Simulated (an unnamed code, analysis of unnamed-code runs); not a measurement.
**H_Cl in NaCl (Fm-3m): charge-transition levels and formation energies**

Aim: at which Fermi levels does H_Cl in NaCl (Fm-3m) change its charge? The model is a cell of 64 host atoms with 1 Cl taken out and 1 H put in.

Method: place-levels on PBE runs: charge-transition levels and formation energies with image-charge correction and potential alignment at the atomic sites, in the unnamed code.

## Step 1: The starting structure

The cell holds 64 atoms: 32 Na, 31 Cl and 1 H. Cell: a = 11.386 Å, b = 11.386 Å, c = 11.386 Å, α = 90.0°, β = 90.0°, γ = 90.0°. It derives from NaCl (space group Fm-3m). Nearest the centre at fractional (0.250, 0.500, 0.500): H31 at 0.00 Å, Na12 at 2.85 Å, Na25 at 2.85 Å, Na19 at 2.85 Å, Na27 at 2.85 Å, Na28 at 2.85 Å, Na57 at 2.85 Å, Cl21 at 4.03 Å.

Structure file:

```xyz
64
Lattice="11.3863 0.0000 0.0000 0.0000 11.3863 0.0000 0.0000 0.0000 11.3863" Properties=species:S:1:pos:R:3 pbc="T T T"
Na    0.0000    0.0000    0.0000
Na    0.0000    2.8466    2.8466
Na    2.8466    0.0000    2.8466
Na    2.8466    2.8466    0.0000
Cl    0.0000    0.0000    2.8466
Cl    0.0000    2.8466    0.0000
Cl    2.8466    0.0000    0.0000
Cl    2.8466    2.8466    2.8466
Na    0.0000    0.0000    5.6932
Na    0.0000    2.8466    8.5398
Na    2.8466    0.0000    8.5398
Na    2.8466    2.8466    5.6932
Cl    0.0000    0.0000    8.5398
Cl    0.0000    2.8466    5.6932
Cl    2.8466    0.0000    5.6932
Cl    2.8466    2.8466    8.5398
Na    0.0000    5.6932    0.0000
Na    0.0000    8.5398    2.8466
Na    2.8466    5.6932    2.8466
Na    2.8466    8.5398    0.0000
Cl    0.0000    5.6932    2.8466
Cl    0.0000    8.5398    0.0000
Cl    2.8466    5.6932    0.0000
Cl    2.8466    8.5398    2.8466
Na    0.0000    5.6932    5.6932
Na    0.0000    8.5398    8.5398
Na    2.8466    5.6932    8.5398
Na    2.8466    8.5398    5.6932
Cl    0.0000    5.6932    8.5398
Cl    0.0000    8.5398    5.6932
H     2.8466    5.6932    5.6932
Cl    2.8466    8.5398    8.5398
Na    5.6932    0.0000    0.0000
Na    5.6932    2.8466    2.8466
Na    8.5398    0.0000    2.8466
Na    8.5398    2.8466    0.0000
Cl    5.6932    0.0000    2.8466
Cl    5.6932    2.8466    0.0000
Cl    8.5398    0.0000    0.0000
Cl    8.5398    2.8466    2.8466
Na    5.6932    0.0000    5.6932
Na    5.6932    2.8466    8.5398
Na    8.5398    0.0000    8.5398
Na    8.5398    2.8466    5.6932
Cl    5.6932    0.0000    8.5398
Cl    5.6932    2.8466    5.6932
Cl    8.5398    0.0000    5.6932
Cl    8.5398    2.8466    8.5398
Na    5.6932    5.6932    0.0000
Na    5.6932    8.5398    2.8466
Na    8.5398    5.6932    2.8466
Na    8.5398    8.5398    0.0000
Cl    5.6932    5.6932    2.8466
Cl    5.6932    8.5398    0.0000
Cl    8.5398    5.6932    0.0000
Cl    8.5398    8.5398    2.8466
Na    5.6932    5.6932    5.6932
Na    5.6932    8.5398    8.5398
Na    8.5398    5.6932    8.5398
Na    8.5398    8.5398    5.6932
Cl    5.6932    5.6932    8.5398
Cl    5.6932    8.5398    5.6932
Cl    8.5398    5.6932    5.6932
Cl    8.5398    8.5398    8.5398
```

Screening for the image-charge correction: ε∞ = 2.48, ε0 = 6.54, from a response run on this crystal (DFPT, PBE) at that run's own cell.

The cell's shortest repeat is 11.4 Å.

## Step 2: Charge states

A transition level is the Fermi level at which two charge states cost the same, so each charge needs its own total energy, at its own relaxed structure.

Each atom starts 0.05 Å or so off its site in a random direction: a symmetric start keeps its symmetry, and would miss off-centre moves and Jahn–Teller distortions. Forces are taken at the zone centre alone. The cell holds 1 electron more than the neutral one, with a uniform background that keeps it neutral on the whole. The electron count is odd, so at least one spin is unpaired; this run locks the moment at 1 μB.

The sampling was tested on the host first: at the k-points planned (1x1x1 Gamma-centred) its energy lies 0.001 eV an atom from the dense-mesh value, under the bound of 0.02 eV set for this test; that bounds the host's error, not the defect's.

One state's input; the others differ in charge, spin, start and seed, and in occupations where the table says so.

Contents of qm1_M1.relax_smeared/input.yaml:

```yaml
crystal:
  lattice:
    - [5.69317024, 0.0, 0.0]
    - [0.0, 5.69317024, 0.0]
    - [0.0, 0.0, 5.69317024]
  atoms:
    - { symbol: Na, position: [0.0, 0.0, 0.0] }
    - { symbol: Na, position: [0.0, 0.5, 0.5] }
    - { symbol: Na, position: [0.5, 0.0, 0.5] }
    - { symbol: Na, position: [0.5, 0.5, 0.0] }
    - { symbol: Cl, position: [0.0, 0.0, 0.5] }
    - { symbol: Cl, position: [0.0, 0.5, 0.0] }
    - { symbol: Cl, position: [0.5, 0.0, 0.0] }
    - { symbol: Cl, position: [0.5, 0.5, 0.5] }
  supercell: [2, 2, 2]
  defects: [{ substitution: { at: 30, symbol: H } }]
total_charge: -1
basis:
  ecutwfc: 420
  xc_grid: 2
hamiltonian:
  xc: pbe
kpoints:
  mp_grid: { grid: [1, 1, 1] }
magnetization:
  spin_polarized: true
  initial_magnetization: 1
  spin_locking: { lock_magnetization: hard }
scf:
  occupations: { method: fermi_dirac, width: 0.01 }
  max_iter: 60
output:
  forces: true
  charged_corrections: { epsilon: 2.48, static_epsilon: 6.54 }
relax:
  f_tol: 0.01
  max_steps: 80
  random_displacement: { amplitude: 0.05, seed: 4687 }
checkpoint:
  write: "../qm1_M1.relax_smeared.run"
  compress: false
  write_wavefunctions: true
  write_every: 100000
```

The run is started by

```sh
> dft run input.yaml --threads 4 --pin off --max-ram 14131MiB --backend cpu --events-out ev --progress --plain --runs-dir out
```

The run of this state that the levels use, under PBE:

Contents of qm1_M1.point/input.yaml:

```yaml
crystal:
  checkpoint: "../qm1_M1.relax_smeared.run"
  host: checkpoint
total_charge: -1
basis:
  ecutwfc: 420
  xc_grid: 2
hamiltonian:
  xc: pbe
kpoints:
  mp_grid: { grid: [1, 1, 1] }
magnetization:
  spin_polarized: true
  initial_magnetization: 1
  spin_locking: { lock_magnetization: hard }
scf:
  occupations: { method: fermi_dirac, width: 0.01 }
  max_iter: 60
output:
  forces: true
  eigenvalues: true
  charged_corrections:
    epsilon: 2.48
    static_epsilon: 6.54
    defect_position: [0.25, 0.5, 0.5]
  eigenstates: { localisation: true }
  populations: true
  efg: {}
  band_densities: [{ bands: [v1, v1] }, { bands: [c1, c1] }]
  write_density: true
  write_potential: true
  volumetric_format: npy
  elf: true
checkpoint:
  read: "../qm1_M1.relax_smeared.run"
  write: "../qm1_M1.point.run"
  compress: false
  write_wavefunctions: false
  write_every: 100000
```

Relaxations under PBE at the zone centre alone; times on 4 threads of Arm Neoverse V2, shared host:

| charge | moment (μB) | occupations | outcome | steps | largest displacement against the far atoms (Å) | time |
| --- | --- | --- | --- | --- | --- | --- |
| 0 | 0 | fermi-dirac | converged | 5 | 0.13 | 39 s |
| −1 | 1 | fermi-dirac | converged | 4 | 0.13 | 63 s |

Single points under PBE at the zone centre alone; times on 4 threads of Arm Neoverse V2, shared host:

| charge | moment (μB) | occupations | outcome | time |
| --- | --- | --- | --- | --- |
| 0 | 0 | fermi-dirac | converged | 7.2 s |
| −1 | 1 | fermi-dirac | converged | 21 s |

Distances (Å) from H31 to the nearest atoms after relaxation with PBE:

| charge | moment (μB) | 1. | 2. | 3. | 4. | 5. | 6. |
| --- | --- | --- | --- | --- | --- | --- | --- |
| −1 | 1 | Na 2.72 | Na 2.72 | Na 2.72 | Na 2.72 | Na 2.72 | Na 2.73 |
| 0 | 0 | Na 2.71 | Na 2.72 | Na 2.72 | Na 2.72 | Na 2.72 | Na 2.74 |

## Step 3: Placing the levels, PBE

A charged cell interacts with its images and the background, and its potential has another zero than the host's. place-levels removes the first by a point-charge model, screened by the static dielectric constant since the ions have relaxed around the charge, and the second by comparing potentials at atoms far from the defect.

The host is a run of the defect-free crystal in the same cutoffs, grids and k-points, so that basis and sampling errors cancel in part in the differences. The host is run in a cell of 8 atoms on a matching mesh. Its band edges are searched through the zone by a band path, so the gap is smaller than, or equal to, that on the mesh. Chemical potentials are energies per atom of Cl (Cl2 molecule) and H (H2 molecule), run with the same functional and cutoff.

Contents of levels.point.yaml:

```yaml
host:
  run: host.point.run
states: [q0.point.run, qm1_M1.point.run]
geometry_from:
  q0.point.run: q0.relax_smeared.run
  qm1_M1.point.run: qm1_M1.relax_smeared.run
chemical_potentials:
  Cl:
    energy: -1079.444193
    dataset: "<sha256 of the dataset>"
  H:
    energy: -15.87217
    dataset: "<sha256 of the dataset>"
epsilon: 2.48
static_epsilon: 6.54
vertical:
  - { from: qm1_M1.point.run, to: qm1_M1.point_neutral.run }
```

The run is started by

```sh
> dft place-levels levels.point.yaml -- --threads 4 --pin off --max-ram 14131MiB
```

Numbers of over 12 decimals in the logs are rounded to 6 here.

The log of the run:

```text
[... repeated set-up lines and file paths are left out, and long positions are rounded to six places ...]
(0/-1) 5.036 eV above the valence edge (+5.245 eV without the band-filling correction), in the conduction band
formation energy of charge 0: +3.571 eV with the Fermi level at the valence edge
formation energy of charge -1: +8.607 eV with the Fermi level at the valence edge
vertical -1 to 0: no energy, since no alignment is typed
  the change from vertical[0].from (qm1_M1.point.run) to vertical[0].to (qm1_M1.point_neutral.run): by its potential at epsilon 2.48 it stands at 0.750 0.002 0.000, with an rms radius of about 7.5 Å (4.3 4.3 4.3 Å across the planes of the cell's vectors); [...]
  edges by pbe, gap 4.999 eV; the host is sampled to repeats of 11.39 Å
  the defect's cells are sampled to repeats of 11.39 Å, like sampling
  charge 0: +0.000 eV for its dipole among its images, +0.000 omitted
  charge -1: -81152.3829 eV with its correction of +0.302 eV, at epsilon 6.54, aligned at sites: -0.0276 eV, mean over 37 atomic sites at or beyond 5.69 Å from the defect at [0.2500, 0.5000, 0.5000], with +0.000000 for the charge's moments and without [...]
  of states[0] (q0.point.run): its only k-point is the zone centre, where a defect's energies can be off by tenths of an eV or more: see "From the zone centre to a mesh" in the quickstart
  of states[1] (qm1_M1.point.run): it parts from the run at its places by a charge that spreads by about 4.3 Å along one vector (2 Å or more is wide), by its potential at epsilon 2.48, taken for that of held ions (one typed too small widens it), where the [...]
  of vertical[0].from (qm1_M1.point.run): its only k-point is the zone centre, where a defect's energies can be off by tenths of an eV or more: see "From the zone centre to a mesh" in the quickstart; stability_check_not_made; [...]
  of vertical[0].to (qm1_M1.point_neutral.run): its only k-point is the zone centre, where a defect's energies can be off by tenths of an eV or more: see "From the zone centre to a mesh" in the quickstart
```

The job ended after 0.2 s (4 threads of Arm Neoverse V2, shared host).

Levels between the charges placed, in eV above the valence top:

|  | gap (eV) | (0/−1) |
| --- | --- | --- |
| PBE | 5.00 | 5.04 |

Corrections by state:

| charge | moment (μB) | image terms and alignment (eV) | band filling (eV) | ε used | over the lowest of its charge, as the program ranks them, band filling apart (eV) |
| --- | --- | --- | --- | --- | --- |
| 0 | 0.0 | 0.000 | - | - | 0.000 |
| −1 | 1.0 | 0.302 | -0.209 | 6.54 | 0.000 |

The charged structures listed were also run neutral, and place-levels reads from each pair, by the potential or the spins, how wide the charge is by which they differ; that can be the carrier of either run.

| charge | rms radius (Å) | spread where it is widest against the cell (Å) | wide from (Å) | reading |
| --- | --- | --- | --- | --- |
| −1 | 7.5 | 4.31 | 1.97 | wide |

The neutral runs of these pairs need not share the spin of the lowest neutral state, and very wide values only mean spread over the cell.

From the program's caveats on the states, each cut to its opening words:

- charge 0, −1 (1 μB): its only k-point is the zone centre, where a defect's energies can be off by tenths of an eV or more
- charge −1 (1 μB): it parts from the run at its places by a charge that spreads by about 4.3 Å along one vector (2 Å or more is wide), by its potential at epsilon 2.48, taken for [...]
- charge −1 (1 μB): a band-filling correction moves a carrier to the host's band edge, which changes its energy by -0.209 eV
- charge −1 (1 μB): its alignment with the host at atomic sites is doubtful: the mean over the far sites moves by -0.0559 eV from their farther parts to their nearer, more than [...]
- charge −1 (1 μB): flagged: stability check not made

The host's formation energy from the elements is -1.848 eV per atom; it sets how far the chemical potentials can move.

Formation energies (eV), Cl-rich (Δμ(Cl) = 0.00 eV, Δμ(Na) = -3.70 eV, Δμ(H) = 0.00 eV):

| charge | Fermi level at the valence top | at the conduction bottom |
| --- | --- | --- |
| 0 | 3.57 | 3.57 |
| −1 | 8.61 | 3.61 |

Formation energies (eV), Na-rich (Δμ(Na) = 0.00 eV, Δμ(Cl) = -3.70 eV, Δμ(H) = 0.00 eV):

| charge | Fermi level at the valence top | at the conduction bottom |
| --- | --- | --- |
| 0 | -0.12 | -0.12 |
| −1 | 4.91 | -0.09 |

## Step 4: What came out

```json
{
 "gap of the host": "5.00 eV (PBE)",
 "level (0/minus 1)": "5.04 eV above the valence top, past the conduction bottom (5.24 eV above the valence top without the band-filling term)",
 "lowest of the charges placed, just above the valence top (0.02 eV)": "0",
 "lowest of the charges placed, just below the conduction bottom (0.02 eV)": "0",
 "lowest formation energy at mid-gap of the charges run, Cl-rich": "3.57 eV",
 "lowest formation energy at mid-gap of the charges run, Na-rich": "-0.12 eV"
}
```

Of the charges placed (−1 and 0), 0 is the lowest from 0.02 eV above the valence top to 0.02 eV below the conduction bottom, a gap of 5.00 eV. Charges above 0 were not placed, so these runs say nothing of levels that involve them. States placed: 0 at 0 μB; −1 at 1 μB. Other spin states or structures, where not listed, weren't placed. The program finds carriers beyond a band edge of the host and adds a band-filling term at charge −1 (-0.21 eV); steps to such a charge show no bound level, and a defect level inside a band would be read the same way. H is taken at its element; compounds, which aren't counted here, bound the chemical potentials and would shift these formation energies. The lowest formation energy (Na-rich) is negative across the gap, so the defect would form by itself: these chemical potentials lie beyond what competing compounds allow, or the host is unstable against it. The program doubts the alignment of potentials for at least one state, a sign that the cell is small. What this leaves open: sampling at the zone centre alone can move energies of charged and open-shell states by tenths of an eV or more in cells of this size; PBE makes the gap too small and tends to spread out bound carriers; where a gas molecule sets a chemical potential or the host's formation energy, its binding is uncorrected.

[Logs are printed without paths, hosts, clocks, repeated set-up lines and the standing remarks that a program may print on its own settings, such as how far it seeks lower states.]

[Hosts, paths, dates, database ids (printed as entryN), source tags and the programs' standing remarks are cut or masked in the printed files.]

[Where a table of states has a column of steps, it counts the stored structures, which are thinned; the runs took as many ionic steps or more.]

[A defect's name tells the site on which it was built; relaxed atoms can leave that site.]

[For some hosts the program warned that the k-mesh of the response run may be too coarse for force constants and the static dielectric constant; such warnings are not shown here.]
